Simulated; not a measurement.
# V3Au: parallel and opposed starts

Wanted: the moments of V3Au and the energy of each order that was tried.

Program: an electronic-structure code. Level of theory: PBEsol; plane-wave spin-polarised DFT, collinear, default PAW files, self-consistent single point. Results are calculated unless marked as measured.

In doubt: warnings of the run leave room for a lower electronic state (steps 3, 5), so energies may not be the lowest and differences between runs may mislead.

## 1. The starting structure

It takes space group Pm-3n (No. 223, cubic). The conventional cell has a = 4.853 Å, b = 4.853 Å, c = 4.853 Å, α = 90.00°, β = 90.00°, γ = 90.00°. Nearest to V lie 2 V at 2.43 Å and 4 Au at 2.71 Å. Au has 12 V at 2.71 Å nearest. Farther neighbours are not listed.

## 2. Start 1: ferro ++++++

A self-consistent run from these starting moments shows which magnetic state they lead to.

All moments start parallel, the simplest order.

The input, input.yaml:

```yaml
crystal:
  lattice:
    - [4.8531909933, 0.0, 0.0]
    - [0.0, 4.8531909933, 0.0]
    - [0.0, 0.0, 4.8531909933]
  atoms:
    - { symbol: V, position: [0.5, 0.25, 0.0], spin: 1.5 }
    - { symbol: V, position: [0.5, 0.75, 0.0], spin: 1.5 }
    - { symbol: V, position: [0.25, 0.0, 0.5], spin: 1.5 }
    - { symbol: V, position: [0.75, 0.0, 0.5], spin: 1.5 }
    - { symbol: V, position: [0.0, 0.5, 0.25], spin: 1.5 }
    - { symbol: V, position: [0.0, 0.5, 0.75], spin: 1.5 }
    - { symbol: Au, position: [0.5, 0.5, 0.5] }
    - { symbol: Au, position: [0.0, 0.0, 0.0] }
magnetization:
  spin_polarized: true
kpoints:
  mp_grid: { grid: [8, 8, 8] }
hamiltonian:
  xc: pbesol
scf:
  occupations: { method: fermi_dirac, width: 0.05 }
  lower_state_search: "off"
checkpoint:
  write: ground.run
  compress: false
  write_wavefunctions: false
  write_every: 100000
```

Launch:

```sh
> dft run input.yaml --threads 4 --pin off --max-ram 8192MiB --backend cpu --events-out ev --progress --plain --runs-dir out
```

Numbers of over 12 decimals in the logs are rounded to 6 here.

Log:

```text
Engine: dft, x86_64-unknown-linux-gnu
Pseudopotentials: kind: paw
Pseudopotential: V, paw, valence charge 13, recommended cutoff 420 eV (normal), V.paw
Pseudopotential: Au, paw, valence charge 19, recommended cutoff 420 eV (normal), Au.paw
Functional definition: PBEsol
  exchange = pbesol_x
  correlation = pbesol_c
Crystal: 8 atoms, lattice volume = 114.309 Å³
Basis set: ecut = 420 eV, 2205 PW (Γ)
Bands: 75, of which v1, the nominal top of the filled ones, is band 58 counted from 1 (57 counted from 0)
Symmetry: 48 space group operations
Space group: Pm-3n (ITA 223), of the structure as read, at distance tolerance 4.9e-5 Å
Magnetic group: BNS 223.104 (UNI 1606), of the structure as read, at distance tolerance 4.9e-5 Å
k-points: 35 of 512
Non-local potential: V, projectors of the file, l = 0: 3, l = 1: 2, l = 2: 3, l = 3: 1
Non-local potential: Au, projectors of the file, l = 0: 3, l = 1: 2, l = 2: 2, l = 3: 1
PAW form: soft (Blöchl's): semilocal exchange-correlation on the pseudo side does not see the compensation charge
PAW frozen core: V, regenerated for the run's functional, and the local potential with it (the file was generated under x = pbe(κ = 0.804, μ = 0.219515), c = pbe(β = 0.066725))
PAW frozen core: Au, regenerated for the run's functional, and the local potential with it (the file was generated under x = pbe(κ = 0.804, μ = 0.219515), c = pbe(β = 0.066725))
PAW one-centre angular grid: V, 590 points (default); XC on 64 Gauss nodes
PAW one-centre angular grid: Au, 590 points (default); XC on 64 Gauss nodes
Initial density: superposition of atomic densities (chi_scale 0.1, normalization cell, long waves kept (reshape's long-wave potential 0.00 eV rms))
Starting moments: Σ|m| = 9 μB on 6 of 8 sites
Initial wavefunctions: pseudopotential atomic-orbital guess
Functional: x = pbesol(κ = 0.804, μ = 0.123457), c = pbesol(β = 0.046)
SCF iter   1: F=—  HF=-43363.457163 eV  |F-HF|=—  |Δ(HF+E_count)|=         —  Δρ=2.38e-1 (↑2.09e-1 ↓2.38e-1)  dr2=4.25e2  dr2_m=2.14e0  M=4.582 μB ∫|m|=5.615 μB  β_m=0.30  ethr=3.10e-3  ⟨swp⟩=3.4  Hψ=14596  notcnv=0
preconditioner: auto → Kerker (q_TF=auto, 2.735 Å⁻¹)  [metal: Δε(μ)=0.008 eV  Ē_g=3.987 eV  σ=0.050 eV  W_gap=0.04  n_scr=32 (ndim 8)  ℏωp=25.0 eV  f_vac=0.000  D(μ)=9.65/eV (n_scr^D=122)]
spin=Collinear: Kerker preconditioning applied to the charge; magnetization (m = ρ↑ − ρ↓) channel mixes plain (no charge-response kernel on spin).
SCF iter   2: F=—  HF=-43328.141113 eV  |F-HF|=—  |Δ(HF+E_count)|=    3.53e1  Δρ=9.33e-2 (↑9.33e-2 ↓3.63e-2)  dr2=7.99e0  dr2_m=3.01e0  M=3.937 μB ∫|m|=3.971 μB  β_m=0.30  ethr=3.10e-3  ⟨swp⟩=4.0  Hψ=14253  notcnv=0  defer=320
SCF iter   3: F=—  HF=-43326.853067 eV  |F-HF|=—  |Δ(HF+E_count)|=    1.29e0  Δρ=5.85e-2 (↑5.85e-2 ↓3.07e-2)  dr2=3.05e0  dr2_m=1.54e0  M=3.859 μB ∫|m|=3.887 μB  β_m=0.30  ethr=3.10e-3  ⟨swp⟩=2.8  Hψ=9537  notcnv=0  defer=337
SCF iter   4: F=—  HF=-43326.417918 eV  |F-HF|=—  |Δ(HF+E_count)|=   4.35e-1  Δρ=3.13e-2 (↑2.40e-2 ↓3.13e-2)  dr2=4.01e-1  dr2_m=7.25e-1  M=3.853 μB ∫|m|=3.881 μB  β_m=0.30  ethr=2.63e-3  ⟨swp⟩=2.3  Hψ=10160  notcnv=0  defer=337
SCF iter   5: F=—  HF=-43326.474586 eV  |F-HF|=—  |Δ(HF+E_count)|=   5.67e-2  Δρ=2.68e-2 (↑2.68e-2 ↓1.71e-2)  dr2=1.74e-1  dr2_m=4.89e-1  M=3.613 μB ∫|m|=3.640 μB  β_m=0.30  ethr=3.46e-4  ⟨swp⟩=2.5  Hψ=10823  notcnv=0  defer=325
SCF iter   6: F=—  HF=-43326.497593 eV  |F-HF|=—  |Δ(HF+E_count)|=   2.30e-2  Δρ=1.83e-2 (↑1.83e-2 ↓1.55e-2)  dr2=3.35e-2  dr2_m=2.92e-1  M=3.487 μB ∫|m|=3.510 μB  β_m=0.30  ethr=1.50e-4  ⟨swp⟩=2.3  Hψ=7147  notcnv=0  defer=302
Mixer restart at iter 6: flushing history
spin-set hold released at iteration 6 (site moments contracting): the magnetisation degrees of freedom join the quasi-Newton model from the next iteration; the mixer history was flushed
SCF iter   7: F=—  HF=-43326.528850 eV  |F-HF|=—  |Δ(HF+E_count)|=   3.13e-2  Δρ=1.38e-2 (↑1.38e-2 ↓1.29e-2)  dr2=7.59e-3  dr2_m=1.85e-1  M=3.358 μB ∫|m|=3.378 μB  β_m=0.63  ethr=2.89e-5  ⟨swp⟩=1.5  Hψ=6003  notcnv=0  defer=302
SCF iter   8: F=—  HF=-43326.598194 eV  |F-HF|=—  |Δ(HF+E_count)|=   6.93e-2  Δρ=4.93e-3 (↑4.93e-3 ↓3.03e-3)  dr2=6.76e-3  dr2_m=1.58e-2  M=2.715 μB ∫|m|=2.727 μB  β_m=0.67  ethr=6.54e-6  ⟨swp⟩=2.1  Hψ=9904  notcnv=0  defer=302
SCF iter   9: F=—  HF=-43326.605641 eV  |F-HF|=—  |Δ(HF+E_count)|=   7.45e-3  Δρ=2.06e-3 (↑2.06e-3 ↓1.98e-3)  dr2=3.56e-4  dr2_m=4.13e-3  M=2.411 μB ∫|m|=2.421 μB  β_m=0.84  ethr=5.83e-6  ⟨swp⟩=2.7  Hψ=9466  notcnv=0  defer=277
[...]
SCF iter  11: F=—  HF=-43326.616683 eV  |F-HF|=—  |Δ(HF+E_count)|=   1.69e-3  Δρ=4.50e-4 (↑3.49e-4 ↓4.50e-4)  dr2=3.44e-5  dr2_m=1.57e-4  M=1.577 μB ∫|m|=1.580 μB  β_m=0.96  ethr=3.07e-7  ⟨swp⟩=2.0  Hψ=9221  notcnv=0  defer=274
SCF iter  12: F=—  HF=-43326.617172 eV  |F-HF|=—  |Δ(HF+E_count)|=   4.89e-4  Δρ=2.22e-4 (↑1.72e-4 ↓2.22e-4)  dr2=2.36e-5  dr2_m=3.58e-5  M=1.391 μB ∫|m|=1.394 μB  β_m=0.98  ethr=2.97e-8  ⟨swp⟩=2.9  Hψ=10179  notcnv=0  defer=274
SCF iter  13: F=—  HF=-43326.617246 eV  |F-HF|=—  |Δ(HF+E_count)|=   7.39e-5  Δρ=1.24e-4 (↑9.54e-5 ↓1.24e-4)  dr2=2.10e-6  dr2_m=1.22e-5  M=1.320 μB ∫|m|=1.322 μB  β_m=0.99  ethr=2.03e-8  ⟨swp⟩=2.0  Hψ=9118  notcnv=0  defer=268
SCF iter  14: F=—  HF=-43326.617277 eV  |F-HF|=—  |Δ(HF+E_count)|=   3.17e-5  Δρ=6.04e-5 (↑6.04e-5 ↓4.48e-5)  dr2=8.41e-7  dr2_m=2.79e-6  M=1.265 μB ∫|m|=1.266 μB  β_m=0.99  ethr=1.81e-9  ⟨swp⟩=2.9  Hψ=10337  notcnv=0  defer=268
SCF iter  15: F=—  HF=-43326.617287 eV  |F-HF|=—  |Δ(HF+E_count)|=   9.81e-6  Δρ=1.81e-5 (↑1.08e-5 ↓1.81e-5)  dr2=3.52e-7  dr2_m=1.56e-7  M=1.224 μB ∫|m|=1.226 μB  β_m=1.00  ethr=7.25e-10  ⟨swp⟩=3.0  Hψ=10509  notcnv=0  defer=268
iter 16 did not close the SCF: its close was put off for a magnetic moment that had not settled (scf_convergence_deferred on its scf_iter line)
SCF iter  16: F=-43326.617288 eV  HF=-43326.617288 eV  |F-HF|=2.29e-8  |Δ(HF+E_count)|=   5.66e-7  Δρ=3.36e-6 (↑2.77e-6 ↓3.36e-6)  dr2=2.95e-8  dr2_m=3.01e-9  M=1.213 μB ∫|m|=1.214 μB  β_m=1.00  ethr=8.62e-11  ⟨swp⟩=6.9  Hψ=18446  notcnv=0
iter 17 did not close the SCF: its close was put off for a magnetic moment that had not settled (scf_convergence_deferred on its scf_iter line)
SCF iter  17: F=-43326.617288 eV  HF=-43326.617288 eV  |F-HF|=1.35e-9  |Δ(HF+E_count)|=   3.19e-9  Δρ=1.46e-6 (↑1.46e-6 ↓1.10e-6)  dr2=2.61e-9  dr2_m=1.10e-9  M=1.213 μB ∫|m|=1.215 μB  β_m=1.00  ethr=2.55e-11  ⟨swp⟩=1.0  Hψ=13235  notcnv=0
SCF iter  18: F=-43326.617288 eV  HF=-43326.617288 eV  |F-HF|=4.37e-11  |Δ(HF+E_count)|=   5.16e-9  Δρ=3.47e-7 (↑3.47e-7 ↓1.97e-7)  dr2=1.05e-10  dr2_m=5.45e-11  M=1.212 μB ∫|m|=1.214 μB  ethr=2.25e-12  ⟨swp⟩=1.0  Hψ=14477  notcnv=0
SCF 1 converged in 18 iterations: F = -43326.617288 eV  dr2 = 1.05e-10
  greatest PAW one-centre occupation: 1.001 electrons in one spin orbital (limit 2), on the Au atom at site 7 (counted from 0), in its partial waves of l = 0
SCF converged after 18 iterations
Magnetization: 1.2121 μB (58.6061 up, 57.3939 down)
Absolute magnetization: 1.2140 μB (∫|ρ↑−ρ↓|, with the PAW one-centre terms)
Spin contamination: 0.0027 ħ² per cell (⟨S²⟩ above its minimum at these occupations)
Per-site moments (μB) at R_I (Å): [(0.152275, 1.000971), (0.152275, 1.000971), (0.152275, 1.000971), (0.152275, 1.000971), (0.152275, 1.000971), (0.152275, 1.000971), (0.025360, 1.119119), (0.025360, 1.119119)]
Free energy (F): -43326.617288 eV
Harris-Foulkes:  -43326.617288 eV  (|F-HF|=4.37e-11)
Internal energy: -43326.495075 eV  (E = F + TS)
E sigma→0 (E₀):  -43326.556181 eV
Entropy (-TS):   -0.122213 eV (-15.277 meV/atom)
Fermi energy:    18.254811 eV
--- Per-component energies (eV) ---
  E_band       = -1319.764874
  E_kinetic    = 3220.972011
  E_local      = -8897.234293  (includes V_loc(G=0)·N_el)
  E_nonlocal   = -120.119988
  E_hartree    = 3959.534546
  E_xc         = -1232.980502
  E_vxc        = -1542.308516  (∫ρ·V_xc dr)
  E_paw        = -25642.284612  (= ΣΔE_a)
  E_vpaw       = -1900.148279  (= ΣTr[D̂ρ^β])
  E_aug_tail   = 0.004140  (compensation charges beyond the density's cutoff)
  E_ewald      = -14615.903410
  E_core_change = 1.517033  (= ΣΔE_core)
  E_smearing   = -0.122213  (= −TS)
  E_closure    = 0.000000  (closes the sum)
  Σ components = -43326.617288   (vs F -43326.617288, Δ=0.00e0)
```

The job ended after 23 s (4 threads of Intel Xeon Platinum 8375C at 2.90GHz (Ice Lake), shared host; peak memory 0.99 GiB; 75 s of CPU time).

In the SCF lines HF is the Harris–Foulkes energy and dr2 the Hartree energy of the density residual, in eV; the loop may stop once dr2 is under the threshold and the program's other checks hold. Hψ counts applications of the Hamiltonian.

Site moment by atom:

| atom | site moment (μB) |
| --- | --- |
| V1 | 0.152 |
| V2 | 0.152 |
| V3 | 0.152 |
| V4 | 0.152 |
| V5 | 0.152 |
| V6 | 0.152 |
| Au7 | 0.025 |
| Au8 | 0.025 |

The run ends ferromagnetic, with moments up to 0.152 μB.

## 3. Order 2, typed as antiferro +−+−+−

Opposed moments come next; the k mesh has the same density, so that energies compare.

input.yaml, the sections that differ from step 2:

```yaml
crystal:
  lattice:
    - [4.8531909933, 0.0, 0.0]
    - [0.0, 4.8531909933, 0.0]
    - [0.0, 0.0, 4.8531909933]
  atoms:
    - { symbol: V, position: [0.5, 0.25, 0.0], spin: 1.5 }
    - { symbol: V, position: [0.5, 0.75, 0.0], spin: -1.5 }
    - { symbol: V, position: [0.25, 0.0, 0.5], spin: 1.5 }
    - { symbol: V, position: [0.75, 0.0, 0.5], spin: -1.5 }
    - { symbol: V, position: [0.0, 0.5, 0.25], spin: 1.5 }
    - { symbol: V, position: [0.0, 0.5, 0.75], spin: -1.5 }
    - { symbol: Au, position: [0.5, 0.5, 0.5] }
    - { symbol: Au, position: [0.0, 0.0, 0.0] }
# magnetization, kpoints, hamiltonian, scf, checkpoint: as in step 2
```

Log:

```text
[...]
Crystal: 8 atoms, lattice volume = 114.309 Å³
Basis set: ecut = 420 eV, 2205 PW (Γ)
Bands: 75, of which v1, the nominal top of the filled ones, is band 58 counted from 1 (57 counted from 0)
Symmetry: 6 space group operations
[...]
k-points: 65 of 512 (time reversal used)
[...]
Starting moments: Σ|m| = 9 μB on 6 of 8 sites
Starting magnetic order: antiferromagnet; an inversion exchanges its spin sublattices: spin-degenerate at every k-point
[...]
SCF iter   1: F=—  HF=-43363.811460 eV  |F-HF|=—  |Δ(HF+E_count)|=         —  Δρ=2.20e-1 (↑2.20e-1 ↓2.20e-1)  dr2=4.16e2  dr2_m=1.23e0  M=0.000 μB ∫|m|=6.199 μB  β_m=0.30  ethr=3.10e-3  ⟨swp⟩=3.1  Hψ=27190  notcnv=0
[...]
SCF iter  27: F=-43326.616247 eV  HF=-43326.616247 eV  |F-HF|=5.82e-11  |Δ(HF+E_count)|=   8.64e-9  Δρ=2.45e-7 (↑2.45e-7 ↓1.82e-7)  dr2=9.18e-11  dr2_m=3.05e-11  M=-0.000 μB ∫|m|=0.000 μB  ethr=1.00e-12  ⟨swp⟩=1.0  Hψ=29886  notcnv=0
WARN: the starting moments were not kept: the SCF closed with an absolute magnetisation of 3.6e-4 μB, where they sum to 9 μB in size (6 sites). That is at most 0.1 of that sum. Measured as dr2_m measures the in/out step, that magnetisation stands 1.2e-8 eV from none, at or under the dr2_threshold of 1.0e-7 eV: it is no larger than a step whose dr2_m would equal this threshold. The system may hold no moment; this SCF  [...]
The SCF converged. Along the directions that its mixing steps explored, a Ritz value of the dielectric operator 1 − χ₀K read negative at each of the last 4 readings (its real part and the size of its imaginary part sum to between -0.046 and -0.034).
SCF 1 converged in 27 iterations: F = -43326.616247 eV  dr2 = 9.18e-11
[...]
No search for a lower state was made along the close's negative reading: the deck asks for none (scf.lower_state_search: off) (following: asked_to_warn; scf.lower_state_search in the input reference).
SCF converged after 27 iterations
Magnetization: -0.0004 μB (57.9998 up, 58.0002 down)
Absolute magnetization: 0.0004 μB (∫|ρ↑−ρ↓|, with the PAW one-centre terms)
[...]
Per-site moments (μB) at R_I (Å): [(-5.098327953868361e-5, 1.000971), (-3.971378393939456e-5, 1.000971), (-5.0983279538708997e-5, 1.000971), (-3.971378393944017e-5, 1.000971), (-5.098327953839284e-5, 1.000971), (-3.971378393923663e-5, 1.000971), (-7.61054545818657e-6, 1.119119), (-7.610545458559281e-6, 1.119119)]
Free energy (F): -43326.616247 eV
[...]
Internal energy: -43326.481548 eV  (E = F + TS)
E sigma→0 (E₀):  -43326.548897 eV
Entropy (-TS):   -0.134699 eV (-16.837 meV/atom)
Fermi energy:    18.255291 eV
[...]
```

Wall time 66 s (4 threads); peak memory 1.2 GiB; 4.3 min of CPU time.

Site moment by atom:

| atom | site moment (μB) |
| --- | --- |
| V1 | -0.0001 |
| V2 | 0.0000 |
| V3 | -0.0001 |
| V4 | 0.0000 |
| V5 | -0.0001 |
| V6 | 0.0000 |
| Au7 | 0.0000 |
| Au8 | 0.0000 |

The run ends non-magnetic by the rule used here (no moment over 0.15 μB; the largest is 0.000), 0.130 meV an atom above the first run in free energy.

## 4. Run 3 (antiferro q=(0,0,1/2) +−+−+−−++−+−)

Wavevectors q are in fractions of the reciprocal vectors of the first cell as typed.

The cell is doubled to 16 atoms to hold this order.

The input, input.yaml:

```yaml
crystal:
  lattice:
    - [4.8531909933, 0.0, 0.0]
    - [0.0, 4.8531909933, 0.0]
    - [0.0, 0.0, 9.7063819866]
  atoms:
    - { symbol: V, position: [0.5, 0.25, 0.0], spin: 1.5 }
    - { symbol: V, position: [0.5, 0.25, 0.5], spin: -1.5 }
    - { symbol: V, position: [0.5, 0.75, 0.0], spin: 1.5 }
    - { symbol: V, position: [0.5, 0.75, 0.5], spin: -1.5 }
    - { symbol: V, position: [0.25, 0.0, 0.25], spin: 1.5 }
    - { symbol: V, position: [0.25, 0.0, 0.75], spin: -1.5 }
    - { symbol: V, position: [0.75, 0.0, 0.25], spin: -1.5 }
    - { symbol: V, position: [0.75, 0.0, 0.75], spin: 1.5 }
    - { symbol: V, position: [0.0, 0.5, 0.125], spin: 1.5 }
    - { symbol: V, position: [0.0, 0.5, 0.625], spin: -1.5 }
    - { symbol: V, position: [0.0, 0.5, 0.375], spin: 1.5 }
    - { symbol: V, position: [0.0, 0.5, 0.875], spin: -1.5 }
    - { symbol: Au, position: [0.5, 0.5, 0.25] }
    - { symbol: Au, position: [0.5, 0.5, 0.75] }
    - { symbol: Au, position: [0.0, 0.0, 0.0] }
    - { symbol: Au, position: [0.0, 0.0, 0.5] }
magnetization:
  spin_polarized: true
kpoints:
  mp_grid: { grid: [8, 8, 4] }
hamiltonian:
  xc: pbesol
scf:
  occupations: { method: fermi_dirac, width: 0.05 }
  lower_state_search: "off"
checkpoint:
  write: ground.run
  compress: false
  write_wavefunctions: false
  write_every: 100000
```

Log:

```text
Engine: dft, x86_64-unknown-linux-gnu
Pseudopotentials: kind: paw
Pseudopotential: V, paw, valence charge 13, recommended cutoff 420 eV (normal), V.paw
Pseudopotential: Au, paw, valence charge 19, recommended cutoff 420 eV (normal), Au.paw
Functional definition: PBEsol
  exchange = pbesol_x
  correlation = pbesol_c
Crystal: 16 atoms, lattice volume = 228.619 Å³
Basis set: ecut = 420 eV, 4445 PW (Γ)
[...]
E_nonlocal   = -240.366222
  E_hartree    = 7918.841335
  E_xc         = -2465.938634
  E_vxc        = -3084.587398  (∫ρ·V_xc dr)
  E_paw        = -51284.457428  (= ΣΔE_a)
  E_vpaw       = -3800.143458  (= ΣTr[D̂ρ^β])
  E_aug_tail   = 0.008279  (compensation charges beyond the density's cutoff)
  E_ewald      = -29231.806820
  E_core_change = 3.034066  (= ΣΔE_core)
  E_smearing   = -0.269398  (= −TS)
  E_closure    = 0.000000  (closes the sum)
  Σ components = -86653.232494   (vs F -86653.232494, Δ=0.00e0)
[key lines of the parts left out:]
SCF converged after 43 iterations
Magnetization: 0.0000 μB (116.0000 up, 116.0000 down)
Free energy (F): -86653.232494 eV
Fermi energy:    18.255292 eV
```

It took 5 min on 4 threads; peak memory 3.7 GiB.

The run was cut off at the time limit after its SCF loop had closed; no result of it is taken.

## 5. Order 4, typed as antiferro +++−−−

A self-consistent run from these starting moments shows which magnetic state they lead to.

input.yaml, the sections that differ from step 4:

```yaml
crystal:
  lattice:
    - [4.8531909933, 0.0, 0.0]
    - [0.0, 4.8531909933, 0.0]
    - [0.0, 0.0, 4.8531909933]
  atoms:
    - { symbol: V, position: [0.5, 0.25, 0.0], spin: 1.5 }
    - { symbol: V, position: [0.5, 0.75, 0.0], spin: 1.5 }
    - { symbol: V, position: [0.25, 0.0, 0.5], spin: 1.5 }
    - { symbol: V, position: [0.75, 0.0, 0.5], spin: -1.5 }
    - { symbol: V, position: [0.0, 0.5, 0.25], spin: -1.5 }
    - { symbol: V, position: [0.0, 0.5, 0.75], spin: -1.5 }
    - { symbol: Au, position: [0.5, 0.5, 0.5] }
    - { symbol: Au, position: [0.0, 0.0, 0.0] }
kpoints:
  mp_grid: { grid: [8, 8, 8] }
# magnetization, hamiltonian, scf, checkpoint: as in step 4
```

Log:

```text
[...]
Crystal: 8 atoms, lattice volume = 114.309 Å³
Basis set: ecut = 420 eV, 2205 PW (Γ)
Bands: 75, of which v1, the nominal top of the filled ones, is band 58 counted from 1 (57 counted from 0)
Symmetry: 4 space group operations
[...]
k-points: 125 of 512 (time reversal used)
[...]
Starting moments: Σ|m| = 9 μB on 6 of 8 sites
[...]
Free energy (F): -43326.616247 eV
[...]
Internal energy: -43326.481548 eV  (E = F + TS)
E sigma→0 (E₀):  -43326.548897 eV
Entropy (-TS):   -0.134699 eV (-16.837 meV/atom)
Fermi energy:    18.255290 eV
[...]
[key lines of the parts left out:]
SCF converged after 36 iterations
Magnetization: 0.0008 μB (58.0004 up, 57.9996 down)
```

Wall time 3.4 min (4 threads); peak memory 1.8 GiB; 13 min of CPU time.

The run ends non-magnetic by the rule used here (no moment over 0.15 μB; the largest is 0.000), 0.130 meV an atom above the first run in free energy.

## 6. Ranking

Lowest of the starts tried; no proof of the ground state; «order kept» is no where a typed moment turned over or fell under 0.15 μB. Ranking, by row:

| typed order | final state | order kept | energy over the lowest (meV an atom) | energy (meV a magnetic atom) | largest moment (μB) | net moment (μB a cell) | atoms |
| --- | --- | --- | --- | --- | --- | --- | --- |
| ferro ++++++ | ferromagnetic | yes | 0 | 0 | 0.152 | 1.212 | 8 |
| antiferro +++--- | non-magnetic | no | 0.13 | 0.173 | 0 | 0.001 | 8 |
| antiferro +-+-+- | non-magnetic | no | 0.13 | 0.173 | 0 | 0 | 8 |

## 7. Results

```yaml
lowest_state_found: ferromagnetic (typed ferro ++++++)
largest_site_moment_in_that_state: 0.152 μB
net_moment_a_cell_in_that_state: 1.21 μB
next_state: non-magnetic, 0.173 meV a magnetic atom higher
```

What this shows: Of the runs that finished, the ferromagnetic state from the start «ferro ++++++» lies lowest, with moments up to 0.152 μB, 0.17 meV a magnetic atom below the next, a non-magnetic state. That difference is the free energy gained by forming the moments at this smearing; at zero width it is larger. 2 of 3 starts lost or turned typed moments, so their energies belong to the state reached, not the one typed. Not in the ranking, since the run did not finish: «antiferro q=(0,0,1/2) +−+−+−−++−+−». These are free energies at a smearing of 0.05 eV; extrapolated to zero width the step to the next state is 1.21 meV a magnetic atom.

What this leaves open: Only free energies at a smearing of 0.05 eV are compared; with states at the Fermi level the differences shift at zero width. Only 2 distinct end states were reached, which is no proof of the ground state: further patterns and wavevectors are not in the ranking. The cell is a computed entry of a database, at its computed volume; whether it is the phase that this substance takes at low temperature was not checked, so the results belong to this structure alone. The program's own search for lower states was off in the run that this rests on.

[Logs and program files are shortened in this print: banners, set-up blocks, solver, clock and traceback lines can be left out without a mark of their own.]

[Logs are printed without paths, hosts, clocks, repeated set-up lines and the standing remarks that a program may print on its own settings, such as how far it seeks lower states.]

[Hosts, paths, dates, database ids (printed as entryN), source tags and the programs' standing remarks are cut or masked in the printed files.]

[Where a cell is said to come from a database of computed structures, the database is the Materials Project.]
